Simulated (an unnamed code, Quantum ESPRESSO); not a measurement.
# AlN (Fm-3m): what goes wrong in a phonon run

Wanted: the program's answer to mistakes in the inputs for AlN (Fm-3m).

Program: Quantum ESPRESSO 7.5. Level of theory: DFT LDA, scalar-relativistic, plane waves, GBRV ultrasoft pseudopotentials. Results are calculated unless marked as measured.

This is a report of a sequence of runs, with most program output left out.

## (1) The structure

It takes space group Fm-3m (No. 225, cubic). The conventional cell has a = 4.018 Å, b = 4.018 Å, c = 4.018 Å, α = 90.00°, β = 90.00°, γ = 90.00°. Nearest to Al lie 6 N at 2.01 Å. Nearest to N lie 6 Al at 2.01 Å. Farther neighbours and most contacts between anions are not listed.

## (2) Ground state

The response is built on this ground state, so it is converged far tighter than an energy would need. With a gap, occupations are fixed, which also allows the response to an electric field.

Input file scf.in:

```
&CONTROL
  calculation = 'scf'
  prefix      = 'x'
  outdir      = './tmp'
  pseudo_dir  = './pseudo'
  tprnfor     = .true.
  tstress     = .true.
/
&SYSTEM
  ibrav       = 2
  celldm(1)   = 7.59208784
  nat         = 2
  ntyp        = 2
  ecutwfc     = 45.0
  ecutrho     = 270.0
  occupations = 'fixed'
  nbnd        = 6
/
&ELECTRONS
  conv_thr         = 1.0d-12
  mixing_beta      = 0.7
  electron_maxstep = 100
/
ATOMIC_SPECIES
 Al     26.9815  Al.upf
 N      14.0070  N.upf
ATOMIC_POSITIONS crystal
 Al     0.500000000   0.500000000   0.500000000
 N      0.000000000   0.000000000   0.000000000
K_POINTS automatic
 8 8 8 0 0 0
```

Command:

```console
> OMP_NUM_THREADS=1 mpirun -n 2 pw.x -nk 2 -in scf.in > scf.out
```

The job ended after 1.7 s (2 MPI ranks of Arm Neoverse V2, shared host; 3.3 s of CPU time).

This step gave:

| Quantity | Value |
| --- | --- |
| volume per atom | 8.106 Å³ |
| pressure | 0.033 GPa |
| gap on the k-mesh | 4.569 eV |

The cell stands at 0.033 GPa, close enough for phonons.

## (3) Phonons on a q mesh

Linear response treats each wavevector in the unit cell, with no supercell; the 4×4×4 mesh fixes the range of the force constants to be had.

Input file ph.in:

```
phonons
&INPUTPH
  prefix = 'x'
  outdir = './tmp'
  fildyn = 'x.dyn'
  tr2_ph = 1.0d-18
  epsil  = .true.
  ldisp  = .true.
  nq1    = 4
  nq2    = 4
  nq3    = 4
/
```

Command:

```console
> OMP_NUM_THREADS=1 mpirun -n 2 ph.x -nk 2 -in ph.in > ph.out
```

It took 4.1 min on 2 MPI ranks; 8.2 min of CPU time.

Read from the output:

- miss of the charge sum rule: 0.01288 e
- largest acoustic frequency at the zone centre before the sum rule: -6.42 cm⁻¹
- highest optical zone-centre mode (no LO-TO term): 476.5 cm⁻¹
- lowest optical zone-centre mode: 476.5 cm⁻¹
- mean high-frequency dielectric constant: 5.109
- largest Born charge in size (third of the trace): 2.973 e
- lowest mode on the q mesh (acoustic ones at the zone centre apart): 219.5 cm⁻¹

Frequencies (cm⁻¹) at each irreducible wavevector; negative means imaginary. Frequencies by wavevector:

```tsv
q (fractions)	star	mode 1	mode 2	mode 3	mode 4	mode 5	mode 6
0 0 0	1	-6.42	-6.42	-6.42	476.5	476.5	476.5
0 0 0.25	8	219.5	219.5	433.7	475	475	858.5
0 0 -0.5	4	310	310	458.4	458.4	685.8	761.7
0 0.25 0.25	6	272.3	272.3	390.3	532.9	532.9	788.2
0 0.25 -0.5	24	321.6	371.3	518.9	530.9	608.7	736.6
0 0.25 -0.25	12	293.6	377.4	479	510.5	614.2	764.1
0 -0.5 -0.5	3	332.5	332.5	475.7	579.4	579.4	728.8
0.25 -0.5 -0.25	6	396.7	424.9	424.9	607.3	671.1	671.1
```

Optical modes; normalised displacements of the dynamical-matrix file. Modes at Γ, with each element's share of the kinetic energy:

```tsv
mode	frequency (cm⁻¹)	symmetry	Al %	N %
1	476.5	T1u	34	66
2	476.5	T1u	34	66
3	476.5	T1u	34	66
```

Displacements in mode 2 (476.5 cm⁻¹), the largest set to 1:
```
Al1 -0.52  0.17 -0.22
N2   1.00 -0.33  0.43
```

Born charge (rows field, columns displacement), before the sum rule (e), principal values of the symmetric part by kind of site:

```tsv
atom	atoms with these values	low	middle	high	mean
Al1	1	2.96	2.96	2.96	2.96
N2	1	-2.97	-2.97	-2.97	-2.97
```

In full for Al1:

```
2.96 0.00 0.00
0.00 2.96 0.00
0.00 0.00 2.96
```

High-frequency dielectric tensor:

```
5.11 0.00 0.00
0.00 5.11 0.00
0.00 0.00 5.11
```

The acoustic modes at Γ come out as far as 6.4 cm⁻¹ from zero, where they should vanish, a small numerical error; the Born charges miss their sum rule by 0.013 e, which is good.

## (4) Ground state: a cutoff typed in eV

A fault is put into the input on purpose.

Edit scf.in of step 2 so:

```diff
@@ -13,4 +13,4 @@
   ntyp        = 2
-  ecutwfc     = 45.0
-  ecutrho     = 270.0
+  ecutwfc     = 612
+  ecutrho     = 3672.0
   occupations = 'fixed'
@@ -19,5 +19,5 @@
 &ELECTRONS
-  conv_thr         = 1.0d-12
+  conv_thr         = 1.0d-10
   mixing_beta      = 0.7
-  electron_maxstep = 100
+  electron_maxstep = 60
 /
```

Command:

```console
> OMP_NUM_THREADS=1 mpirun -n 2 pw.x -nk 2 -in scf.in > scf.out
```

It took 90 s on 2 MPI ranks.

The estimated accuracy by cycle runs 6e+00, 4e+00, 4e-02, ..., 4e-08, 7e-08, 1e-07 eV.

The run was cut off at its time limit.

The fault: a cutoff typed in eV.

pw.x reads Rydberg, so the basis is 13.6 times higher in energy and about 50 times larger than meant.

## (5) Ground state: a meta-GGA with ultrasoft or PAW files

Edit scf.in of step 4 so:

```diff
@@ -13,4 +13,5 @@
   ntyp        = 2
-  ecutwfc     = 612
-  ecutrho     = 3672.0
+  ecutwfc     = 45.0
+  ecutrho     = 270.0
+  input_dft   = 'tpss'
   occupations = 'fixed'
```

It took 0.56 s on 2 MPI ranks.

The program refused the input: “Error in routine setup (1)”.

The fault: a meta-GGA with ultrasoft or PAW files.

pw.x runs meta-GGAs with norm-conserving files alone.

## (6) What came out

```yaml
a_cutoff_typed_in_ev_pw_x: cut off at the time limit
a_meta_gga_with_ultrasoft_or_paw_files_pw_x: refused: Error in routine setup (1)
```

**Reading.** An error message ends the chain for a meta-GGA with ultrasoft or PAW files. With a cutoff typed in eV the run met its time limit without a result.

[Host names and launcher messages were left out of these logs when they were recorded.]

[Logs are printed without paths, hosts, clocks, repeated set-up lines and the standing remarks that a program may print on its own settings, such as how far it seeks lower states.]

[Hosts, paths, dates, database ids (printed as entryN), source tags and the programs' standing remarks are cut or masked in the printed files.]
